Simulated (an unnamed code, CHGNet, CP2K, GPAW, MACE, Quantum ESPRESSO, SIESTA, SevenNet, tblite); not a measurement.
# GPAW on MgAl2C2 (P-3m1) (90 atoms): settings against a plane-wave reference, part 2 of 2

Aim: run MgAl2C2 (P-3m1) (90 atoms) in GPAW and see how near its forces come to a plane-wave reference.

Program: GPAW 26.7.0; the method stands at each step. Banners, paths, timers and routine set-up lines are dropped from the logs unmarked, and long logs keep their key lines alone; longer cuts are marked.

So far. Step 3 (PBE, LCAO sz(dzp), h 0.2 Å): Against the first run (6.9 %), the force difference from the reference is 40 %, with 432 basis functions against 1278: the smaller basis costs accuracy. Step 4 (LDA, LCAO dzp, h 0.2 Å): Against the first run (6.9 %), the force difference from the reference is 1.00 %; another functional landing nearer a PBE reference means that errors partly cancel.

## 5. PBE, LCAO szp(dzp), h 0.2 Å

Method: Kohn-Sham DFT, PBE, PAW, atomic orbitals (szp(dzp)).

Input file run.py:

```python
import numpy as np
from ase.io import read
from gpaw import GPAW, FermiDirac

atoms = read("structure.xyz")
atoms.calc = GPAW(
    mode="lcao",
    basis="szp(dzp)",
    h=0.2,
    xc="PBE",
    kpts={"size": (1, 1, 1), "gamma": True},
    occupations=FermiDirac(0.05),
    maxiter=200,
    symmetry={"point_group": False},
    txt="gpaw.txt",
)
energy = atoms.get_potential_energy(force_consistent=True)
forces = atoms.get_forces()
print(f"energy {energy:.6f} eV")
print("forces (eV/A)")
for i, (a, f) in enumerate(zip(atoms, forces)):
    print(f"{i:4d} {a.symbol:2s} {f[0]:10.5f} {f[1]:10.5f} {f[2]:10.5f}")
print(f"Fermi level {atoms.calc.get_fermi_level():.4f} eV")
for k in range(len(atoms.calc.get_ibz_k_points())):
    for s in range(atoms.calc.get_number_of_spins()):
        e = atoms.calc.get_eigenvalues(kpt=k, spin=s)
        n = np.searchsorted(e, atoms.calc.get_fermi_level())
        print(f"k {k} spin {s} levels about the Fermi level:", np.round(e[max(n - 6, 0):n], 4).tolist(), "|", np.round(e[n:n + 6], 4).tolist())
```

Input file structure.xyz:

```xyz
90
Lattice="10.13100 0.00000 0.00000 -5.06550 8.77370 0.00000 0.00000 0.00000 11.63400" Properties=species:S:1:pos:R:3 pbc="T T T"
[... 90 atom lines left out: the same atoms as in the first run ...]
```

The run is started by

```sh
OMP_NUM_THREADS=1 python run.py > output.txt
```

What it wrote:

```text
energy -451.583867 eV
forces (eV/A)
   0 Mg   -0.25103    0.19887   -0.24622
   1 Al   -1.80923   -0.45462   -2.04821
   2 Al   -1.31046   -0.23409    3.33792
   3 C     0.11714    0.46833   -1.91230
   4 C     1.38236   -0.67184    1.28004
   5 Mg    0.34843   -0.51531    0.48358
   6 Al    1.97410   -0.92508   -4.54857
   7 Al    0.02117   -0.77939    3.40609
   8 C    -0.25892   -0.00018   -1.85293
   9 C    -0.65333    1.40529    0.82666
  10 Mg   -0.17402   -0.17019    0.02644
  11 Al   -0.33685    0.86258   -1.17543
[...]
85 Mg    0.82823   -0.18999   -0.35821
  86 Al    0.75076   -0.60332   -4.51581
  87 Al    0.64814   -0.56996    2.45656
  88 C    -1.40497   -0.15036   -0.04817
  89 C    -0.51736   -0.24728    1.47718
Fermi level 8.2223 eV
k 0 spin 0 levels about the Fermi level: [6.8324, 6.8697, 7.2096, 7.2245, 7.357, 7.3588] | [9.0675, 9.1084, 9.5749, 9.6861, 9.7403, 9.7918]
```

gpaw.txt:

```text
Input parameters:
  mode=LCAO(),
  basis={'default': 'szp(dzp)'},
  h=0.2,
  kpts=MonkhorstPack(size=(1, 1, 1), gamma=True),
  maxiter=200,
  occupations=Occupations(name='fermi-dirac', width=0.05, fixmagmom=False),
  symmetry=Symmetry(point_group=False),
  xc=XC(name='PBE')
[... lines left out ...]
  Fermi-Dirac:
[... lines left out ...]
convergence criteria:
- Maximum [total energy] change in last 3 cyles: 0.0005 eV / valence electron
[... lines left out ...]
Converged in 10 steps
[... lines left out ...]
  Free energy:    -451.583867
[... lines left out ...]
Fermi level: 8.222
[... lines left out ...]
|          0 |       -68.908 |     2.000 |
|        ... |               |           |
|        208 |         6.786 |     2.000 |
|        209 |         6.823 |     2.000 |
[...]
|        223 |         9.887 |     0.000 |
|        ... |               |           |
|        263 |        13.039 |     0.000 |
Gap: 1.709 eV
Transition (v -> c):
  (s=0, k=0, n=215, [0.00, 0.00, 0.00]) -> (s=0, k=0, n=216, [0.00, 0.00, 0.00])
No difference between direct/indirect transitions
```

Numbers from this run, and their distance from the reference:

| Item | Value |
| --- | --- |
| r.m.s. force component | 1.446 eV/Å |
| r.m.s. difference of force components | 102.4 meV/Å |
| longest difference of force vectors | 304.3 meV/Å |
| force difference over r.m.s. force | 7.364 % |
| slope of forces against the reference's | 1.038 |
| correlation of force components | 0.9982 |
| gap (highest filled to lowest empty level) | 1.709 eV |
| gap difference | -0.117 eV |

This is a coarse setting, run to see what it loses.

Against the first run (6.9 %), the force difference from the reference is 7.4 %, with 846 basis functions against 1278.

## 6. All runs compared

Differences are against the plane-wave reference, forces as r.m.s. over components; share is that over the reference's r.m.s. force, slope the least-squares factor from reference forces to these. Total energies of different programs have different zeros and aren't compared.

```
                                      run  Δ force, r.m.s. (meV/Å)  share (%)  slope  Δ gap (eV)
                                reference                        -          -      -           -
              GPAW PBE, LCAO dzp, h 0.2 Å                     96.0       6.91  1.009      -0.033
 GPAW PBE, LCAO sz(dzp), h 0.2 Å (coarse)                      562       40.4  1.230      0.0946
              GPAW LDA, LCAO dzp, h 0.2 Å                     13.8      0.995  1.002      -0.107
GPAW PBE, LCAO szp(dzp), h 0.2 Å (coarse)                      102       7.36  1.038      -0.117
```

Rows marked coarse were listed beforehand as settings not expected to be converged; some can still land near the reference.

## 7. Summary of results

| Item | Value |
| --- | --- |
| nearest in forces | GPAW LDA, LCAO dzp, h 0.2 Å, 1.00 % |

In words: The PBE run in local orbitals, coarse settings apart, differs by 6.9 % (GPAW PBE, LCAO dzp, h 0.2 Å); basis, grid and potentials can all enter. Rows with another functional or a dispersion term differ by 1.00 % (GPAW LDA, LCAO dzp, h 0.2 Å), which mixes the change of model with differences of basis and potentials. Runs with settings chosen to be coarse differ by 7.4 % (GPAW PBE, LCAO szp(dzp), h 0.2 Å) to 40 % (GPAW PBE, LCAO sz(dzp), h 0.2 Å), their programs' other errors included. GPAW PBE, LCAO sz(dzp), h 0.2 Å stiffens the forces by a factor of 1.23 while following their directions (correlation 0.965); the slopes of the 4 GPAW runs lie between 1.00 and 1.23. At the same functional, gaps differ from the reference's 1.83 eV by between -0.12 and +0.09 eV. These are spacings on the run's k-points, which needn't hold the band edges. The reference's stress is far from hydrostatic: its diagonal is 5.5, 6.0, -0.6 GPa, compression counted positive. The published positions, changed by the recipe (random displacements or longer bonds to H), lie far from the minimum at this level of theory. The reference's pressure of 3.7 GPa belongs to a cell and atoms that aren't relaxed at this level. The electronic-structure runs sample only Γ, in a cell whose shortest periodic width is 9 Å.

[Also dropped from logs without a mark: logging warnings of Python, and SIESTA's first energy breakdown and zero terms.]

[Logs are printed without paths, hosts, clocks, repeated set-up lines and the standing remarks that a program may print on its own settings, such as how far it seeks lower states.]

[Hosts, paths, dates, database ids (printed as entryN), source tags and the programs' standing remarks are cut or masked in the printed files.]

[This study's Quantum ESPRESSO runs used version 7.5.]
